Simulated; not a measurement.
# V_Zn-H (+1) in a 54-atom cell of ZnS (F-43m), part 2 of 2

How does the lattice of ZnS (F-43m) respond to V_Zn-H at charge +1, and which states lie at the filling edge? The model is a cell of 54 host atoms with 1 Zn taken out and 1 H put in.

Plane-wave PAW DFT, r2SCAN; relaxation and single points of a defect supercell at fixed charge in a uniform background.

So far. Step 2 (Relaxation, r2SCAN): Neighbours of the added atoms: H54: S22 1.35, S40 2.88, S24 2.89 Å.

**3. Levels and charges at this geometry**

Level of this step: plane-wave PAW DFT, r2SCAN; single point of a charged defect supercell on the structure relaxed with r2SCAN; PAW set soft_1.

The relaxed structure is kept and the sampling changed to a 2×2×2 shifted mesh. This run also reports how far each state near the gap is spread.

The sampling is now a 2×2×2 shifted mesh.

Input file qp1.point/input.yaml:

```yaml
crystal:
  checkpoint: "../qp1.relax_smeared.run"
  host: checkpoint
total_charge: 1
basis:
  ecutwfc: 500
  xc_grid: 2
hamiltonian:
  xc: r2scan
  pseudopotentials: { kind: paw, paw: { folder: soft_1 } }
kpoints:
  mp_grid: { grid: [2, 2, 2], shift: [0.5, 0.5, 0.5] }
scf:
  occupations: { method: fermi_dirac, width: 0.01 }
  max_iter: 100
output:
  forces: true
  eigenvalues: true
  charged_corrections:
    epsilon: 6.09
    static_epsilon: 9.21
    defect_position: [0.666667, 0.333333, 0.666667]
  eigenstates: { localisation: true }
  populations: true
checkpoint:
  read: "../qp1.relax_smeared.run"
  write: "../qp1.point.run"
  compress: false
  write_wavefunctions: false
  write_every: 100000
```

Run with:

```bash
> dft run input.yaml --threads 4 --pin off --max-ram 15073MiB --backend cpu --events-out ev --progress --plain --runs-dir out
```

Numbers of over 12 decimals in the logs are rounded to 6 here.

Log:

```text
[...]
crystal.checkpoint: the structure is that of <dir>, a `relax` run, at its step 7: its result, under r2scan at a charge of 1 e; 54 atoms read, 0 with a starting moment; crystal.structure_sha256 for this input is
[...]
Crystal: 54 atoms, lattice volume = 1057.178 Å³
Basis set: ecut = 500 eV, 26813 PW (Γ), exchange–correlation on 180×180×180 points (8 copies of the dense FFT grid, shifted against one another)
Bands: 291, of which v1, the nominal top of the filled ones, is band 237 counted from 1 (236 counted from 0)
Symmetry: 1 space group operations
[...]
k-points: 4 of 8 (time reversal used)
[...]
Stability of the state it starts from, as read at its close in the unpolarized treatment: not read negative (Ritz values of 1 − χ₀K, real part plus size of imaginary part, from 0.93 to 1.0, by its mixing steps under no symmetry)
[...]
SCF iter  15: F=-110995.506900 eV  HF=-110995.506900 eV  |F-HF|=8.32e-8  |Δ(HF+E_count)|=   1.77e-8  Δρ=2.07e-6  dr2=9.51e-8  dr2_τ=2.99e-10  ethr=2.11e-11  ⟨swp⟩=16.5  Hψ=7460  notcnv=0
SCF 1 converged in 15 iterations: F = -110995.506900 eV  dr2 = 9.51e-8
[...]
SCF converged after 15 iterations
Free energy (F): -110995.506900 eV
[...]
Internal energy: -110995.497353 eV  (E = F + TS)
E sigma→0 (E₀):  -110995.502127 eV
Entropy (-TS):   -0.009547 eV (-0.177 meV/atom)
Fermi energy:    5.223127 eV
[...]
--- Forces (eV/Å), atoms counted from 1 ---
  atom   1  Zn     0.01440874     0.01498959     0.01483528
  atom   2  S     -0.02122188     0.00020835    -0.02173945
  [... 8 atoms left out ...]
  atom  11  Zn     0.03670410     0.01956077     0.01824651
  [... 10 atoms left out ...]
  atom  22  S     -0.00724785    -0.00606838    -0.00757514
  [... 1 atom left out ...]
  atom  24  S     -0.03257558    -0.03108377     0.05068542
  [... 3 atoms left out ...]
  atom  28  S     -0.03382672     0.05460740    -0.03418648
  [... 8 atoms left out ...]
  atom  37  Zn    -0.01834942     0.04051613     0.02595417
  [... 2 atoms left out ...]
  atom  40  S      0.05184085    -0.03142182    -0.03267411
  [... 2 atoms left out ...]
  atom  43  Zn     0.01927961     0.01830028     0.03768532
  [... 6 atoms left out ...]
  atom  50  Zn    -0.01695574     0.02571325     0.04009599
  [... 1 atom left out ...]
  atom  52  Zn     0.01780346     0.03620299     0.01819210
  [... 1 atom left out ...]
  atom  54  H      0.00789686     0.00617036     0.00661994
  max |Σ_I F_I| component: 1.71e-3 eV/Å
--- Charged-cell corrections in eV (Makov–Payne, q = +1.000 e, ε = 6.090 of the electrons, 9.210 with the ions) ---
[...]
E_corr1          = +0.335193  (monopole, q²α_M/2εL)
  F Makov-Payne    = n/a  (the rows are of the electrons' constant alone; dft place-levels tells what screens the charge)
[...]
--- Band table (eV) ---
[...]
[... further k-points left out ...]
--- Löwdin populations: 54 sites ---
  site symbol       q [e]
     0     Zn     10.6707
     1      S      7.0656
  [... 8 atoms left out ...]
    10     Zn     10.6686
  [... 10 atoms left out ...]
    21      S      6.6225
  [... 1 atom left out ...]
    23      S      6.9805
  [... 3 atoms left out ...]
    27      S      6.9802
  [... 8 atoms left out ...]
    36     Zn     10.6680
  [... 2 atoms left out ...]
    39      S      6.9807
  [... 2 atoms left out ...]
    42     Zn     10.6687
  [... 6 atoms left out ...]
    49     Zn     10.6679
  [... 1 atom left out ...]
    51     Zn     10.6686
  [... 1 atom left out ...]
    53      H      0.8361
  spilling = 0.010433 (of n_electrons = 474.000000)
```

Run time: 3.6 min. Hardware: 4 threads of Arm Neoverse V2, shared host; peak memory 7 GiB.

Under r2SCAN at a 2×2×2 shifted mesh the largest force component on this structure is 0.05 eV/Å.

From eigenstates.tsv, first k-point; energies on the run's zero. The participation number counts the atoms that a state is spread over, of 54; bands count from 0.

```csv
spin,band,energy (eV),occupation,participation,largest share on,share
both,230,4.702,2.00,33.1,S28,0.05
both,231,4.769,2.00,32.5,S44,0.06
both,232,4.769,2.00,32.5,S12,0.06
both,233,4.796,2.00,42.0,S47,0.04
both,234,5.007,2.00,20.3,S40,0.13
both,235,5.008,2.00,20.3,S28,0.17
both,236,5.359,0.00,22.7,S40,0.12
both,237,5.359,0.00,22.6,S28,0.14
both,238,8.573,0.00,51.6,Zn3,0.03
both,239,9.227,0.00,42.2,S22,0.05
both,240,9.464,0.00,37.6,Zn21,0.06
```

Valence electrons by atom (Löwdin), nearest atoms first, with the excess over far atoms of the same element, which can also hold differences between inequivalent host sites (the log counts sites from 0):

```csv
atom,distance from the centre (Å),electrons,excess
H54,1.12,0.836,-
S40,2.31,6.981,-0.112
S24,2.31,6.980,-0.112
S28,2.32,6.980,-0.113
S22,2.47,6.623,-0.470
Zn11,3.75,10.669,-0.001
Zn43,3.75,10.669,-0.001
Zn52,3.75,10.669,-0.001
```

From the caveats of place-levels on the r2SCAN run of this state at a 2×2×2 shifted mesh, each cut to its opening words:

- charge +1: how wide its charge is, is not read beside other atoms or cores, and a band state would take no correction
- charge +1: a band-filling correction moves a carrier to the host's band edge, which changes its energy by -0.131 eV
- charge +1: its alignment with the host at atomic sites is doubtful: the mean over the far sites moves by -0.0904 eV from their farther parts to their nearer, more than [...]

**4. Summary of results**

| Property | Result |
| --- | --- |
| charge | +1 |
| total moment | none, the run has no spin polarisation |
| energy gained in the first finished relaxation of this state as set up | 0.94 eV, from the start as set up |
| largest displacement from the places given at the start | 0.28 Å |
| atoms nearest to the centre | H 1.12, S 2.31, S 2.31, S 2.32, S 2.47, Zn 3.75, Zn 3.75, Zn 3.75, Zn 3.77, Zn 3.77, Zn 3.77, Zn 3.78, Zn 3.78, Zn 3.78 Å |
| states at the filling edge | filled in part |

At charge +1 the cell relaxes by 0.94 eV from its start (a figure that depends in part on that start) in its first finished relaxation; after the last one (r2SCAN) atoms stand up to 0.28 Å from the places given at the start. place-levels (r2SCAN) holds charge +1 at 0 μB (lowest) and 2 μB (0.14 eV over the lowest), and puts (+1/0) at 0.00 eV (with band filling) above the valence top, with a gap of 2.70 eV. The energy fell by 0.941 eV from the randomly displaced start; against the sites as typed, H54 ends farthest off, by 0.28 Å. Against a neutral run at the same places, place-levels reads the difference in charge as wide (3.48 Å where it is widest against the cell, wide from 1.62 Å); the carrier so read can be that of either run. Under r2SCAN at a 2×2×2 shifted mesh, some levels at the filling edge are filled in part, under a smearing of 0.01 eV. Under r2SCAN at a 2×2×2 shifted mesh, the place-levels run that reads this state adds a band-filling term of -0.13 eV, which it does where it finds carriers beyond a band edge of the host. Fixed occupations did not converge here, and a width of 0.01 eV did. Limits: r2SCAN makes the gap too small and tends to spread out bound carriers.

[Logs are printed without paths, hosts, clocks, repeated set-up lines and the standing remarks that a program may print on its own settings, such as how far it seeks lower states.]

[Hosts, paths, dates, database ids (printed as entryN), source tags and the programs' standing remarks are cut or masked in the printed files.]

[A defect's name tells the site on which it was built; relaxed atoms can leave that site.]

[For some hosts the program warned that the k-mesh of the response run may be too coarse for force constants and the static dielectric constant; such warnings are not shown here.]
